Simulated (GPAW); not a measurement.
# CsPbF3 (Pm-3m): G0W0 with GPAW, start to end

Aim: the G0W0 gap of CsPbF3 (Pm-3m) on LDA, step by step.

Program: GPAW 26.7.0. Level of theory: LDA and many-body steps on it, plane waves. Results are calculated unless marked as measured.

This is a report of a sequence of runs, with most program output left out.

## Step 1: Starting point

The structure is cubic, space group Pm-3m (No. 221). Conventional cell: a = 4.775 Å, b = 4.775 Å, c = 4.775 Å, α = 90.00°, β = 90.00°, γ = 90.00°. Nearest to Cs lie 12 F at 3.38 Å. Pb has 6 F at 2.39 Å nearest. Nearest to F lie 2 Pb at 2.39 Å and 4 Cs at 3.38 Å. Farther neighbours and most contacts between anions are not listed.

The cell and positions come from the Crystallography Open Database and are kept as given unless a step says otherwise. Spin-orbit coupling is left out unless a step names it.

## Step 2: Ground state

This step: GPAW 26.7.0; DFT, LDA, plane waves, PAW.

The ground-state density comes first.

Input file run.py:

```python
import json
import numpy as np
from gpaw.mpi import world
from ase import Atoms
from gpaw import GPAW, PW, FermiDirac

atoms = Atoms(['Cs', 'Pb', 'F', 'F', 'F'],
    cell=[[4.7748000000, 0.0000000000, 0.0000000000],
      [0.0000000000, 4.7748000000, 0.0000000000],
      [0.0000000000, 0.0000000000, 4.7748000000]],
    scaled_positions=[[0.5000000000, 0.5000000000, 0.5000000000],
      [0.0000000000, 0.0000000000, 0.0000000000],
      [0.5000000000, 0.0000000000, 0.0000000000],
      [0.0000000000, 0.5000000000, 0.0000000000],
      [0.0000000000, 0.0000000000, 0.5000000000]],
    pbc=(True, True, True))
calc = GPAW(mode=PW(600),
    xc='LDA',
    kpts={'size': (6, 6, 6), 'gamma': True},
    occupations=FermiDirac(0.001),
    nbands=-8,
    convergence={'density': 1e-6, 'bands': -3},
    maxiter=100,
    txt='gs.txt')
atoms.calc = calc
res = {'energy': atoms.get_potential_energy()}
kpts = calc.get_ibz_k_points()
res['kpts'] = kpts
res['eigenvalues'] = [calc.get_eigenvalues(kpt=k) for k in range(len(kpts))]
res['n_electrons'] = calc.get_number_of_electrons()
calc.write('gs.gpw')

if world.rank == 0:
    with open('result.json', 'w') as f:
        json.dump(res, f, default=lambda x: x.tolist())
```

Command:

```sh
mpirun -n 4 gpaw python run.py
```

Run time: 13 s. Hardware: 4 MPI ranks of Arm Neoverse V1, shared host; peak memory 0.78 GiB.

Numbers from this step:

* total energy: -24.75 eV
* gap: 2.393 eV
* k of the valence top: 0.5, 0.5, 0.5
* k of the conduction bottom: 0.5, 0.5, 0.5
* least direct gap: 2.393 eV

The gap is direct, at (0.500, 0.500, 0.500).

## Step 3: Empty states on the mesh, 2×2×2 mesh, 376 bands

The sums over transitions need many empty states on a uniform mesh; this step solves for them.

Input file run.py:

```python
import json
import numpy as np
from gpaw.mpi import world
from gpaw import GPAW

calc = GPAW('gs.gpw').fixed_density(kpts={'size': (2, 2, 2), 'gamma': True},
    parallel={'domain': 1, 'band': 1},
    txt='nscf.txt')
calc.diagonalize_full_hamiltonian(nbands=376)
calc.write('full.gpw', mode='all')
res = {}
kpts = calc.get_ibz_k_points()
res['kpts'] = kpts
res['eigenvalues'] = [calc.get_eigenvalues(kpt=k) for k in range(len(kpts))]
res['n_electrons'] = calc.get_number_of_electrons()

if world.rank == 0:
    with open('result.json', 'w') as f:
        json.dump(res, f, default=lambda x: x.tolist())
```

Command:

```sh
mpirun -n 4 gpaw python run.py
```

Wall time 55 s (4 MPI ranks); peak memory 4.1 GiB; 3.7 min of CPU time.

This step gave:

```
gap                                                           : 2.393 eV
k of the valence top                                          : 0.5, 0.5, 0.5
k of the conduction bottom                                    : 0.5, 0.5, 0.5
least direct gap                                              : 2.393 eV
k points computed                                             : 4
lowest point of the top converged band, above the valence top : 117.6330 eV
```

On this mesh the gap is 2.393 eV.

## Step 4: Screening and self-energy, 2×2×2 mesh, 170 bands, screening to 78 eV

G0W0 replaces the xc potential by the self-energy, built once from these orbitals. Only a window of levels is corrected, while the sums run over the empty bands that the input names.

This step: G0W0 on LDA, plane waves, PAW.

Input file run.py:

```python
import json
import numpy as np
from gpaw.mpi import world
from gpaw.response.g0w0 import G0W0

gw = G0W0('full.gpw',
    filename='gw',
    kpts=[0, 3],
    bands=(20, 24),
    ecut=78,
    nbands=170,
    integrate_gamma='WS',
    ppa=True)
gw.calculate()
res = {mode: {k: v for k, v in r.items() if k != 'sigma_eskwn'}
       for mode, r in gw.all_results.items()}

if world.rank == 0:
    with open('result.json', 'w') as f:
        json.dump(res, f, default=lambda x: x.tolist())
```

Command:

```sh
mpirun -n 4 gpaw python run.py
```

Elapsed: 18 s, on 4 MPI ranks; peak memory 1.5 GiB.

Numbers from this step:

```
G0W0 gap on the points computed              : 3.960 eV
least direct G0W0 gap on the computed points : 3.960 eV
Z at the valence top                         : 0.7971
Z at the conduction bottom                   : 0.8486
starting gap on the mesh                     : 2.393 eV
k of the valence top                         : 0.5, 0.5, 0.5
k of the conduction bottom                   : 0.5, 0.5, 0.5
```

The gap on the mesh goes from 2.39 eV to 3.96 eV, a correction of +1.57 eV.

Limits: finite bands, cutoff and mesh; no spin-orbit coupling; coarse k mesh. v1 is the top filled band, c1 the lowest empty one. The levels before and after the correction (eV, zero at the valence-band top of each column):

```tsv
	conduction bottom	valence top
Kohn-Sham	2.39	0.00
G0W0	3.96	0.00
```

```tsv
	level	energy (eV)
Kohn-Sham	(0.5 0.5 0.5) v2	-3.624
Kohn-Sham	(0.5 0.5 0.5) v1	0.000
Kohn-Sham	(0.5 0.5 0.5) c1-c2	2.393
G0W0	(0.5 0.5 0.5) v2	-4.500
G0W0	(0.5 0.5 0.5) v1	0.000
G0W0	(0.5 0.5 0.5) c1-c2	3.960
```

## Step 5: Where the time went

Times are wall times on 4 MPI ranks of Arm Neoverse V1, shared host, good to a factor of about two.

```tsv
step	time	share	memory (GiB)
ground state	13 s	15 %	0.78
empty states on the mesh	55 s	64 %	4.1
screening and self-energy	18 s	21 %	1.5
```

## Step 6: What came out

```yaml
lda_gap: 2.39 eV, direct
g0w0_gap_on_the_mesh: 3.96 eV
gw_settings: 2×2×2 mesh, 170 bands, screening to 78 eV, Godby-Needs plasmon pole
known_limits: not at the basis limit; no spin-orbit coupling; coarse k mesh
```

In words: G0W0 moves the gap on the mesh from 2.39 eV to 3.96 eV (+1.57 eV), with Z of 0.80 and 0.85 at the edges. Only 2 of the mesh's irreducible points were corrected, so a valley elsewhere could overtake. The dearest step here is «empty states on the mesh». Bands and cutoff are finite, so the gap is not at the basis limit. The miss can reach some tenths of an eV and take either sign; the mesh is an error of its own. These stock PAW sets were not made for GW. In the G0W0 run levels were corrected at 2 k points alone, so a gap called «on the mesh» is the least over those, and an edge elsewhere would be missed. The 2×2×2 mesh is coarse for this cell, which bears on the long-range parts of exchange and screening. Where an edge is built on 6p states of lead, bismuth or thallium, scalar-relativistic gaps usually stand too wide, by a few tenths to over one eV. This is the ideal cubic cell; many perovskites, halides above all, are cubic only on average, and local tilts or off-centring can widen the gap. The many-body steps are scalar-relativistic: spin-orbit coupling is not in them.

[Paths, hosts, dates, memory and timing lines, banners, echoed tables and standing remarks are left out of the program output.]

[Logs are printed without paths, hosts, clocks, repeated set-up lines and the standing remarks that a program may print on its own settings, such as how far it seeks lower states.]

[Runs of the session that timed out or met a known fault of the program may be left out.]

[Hosts, paths, dates, database ids (printed as entryN), source tags and the programs' standing remarks are cut or masked in the printed files.]
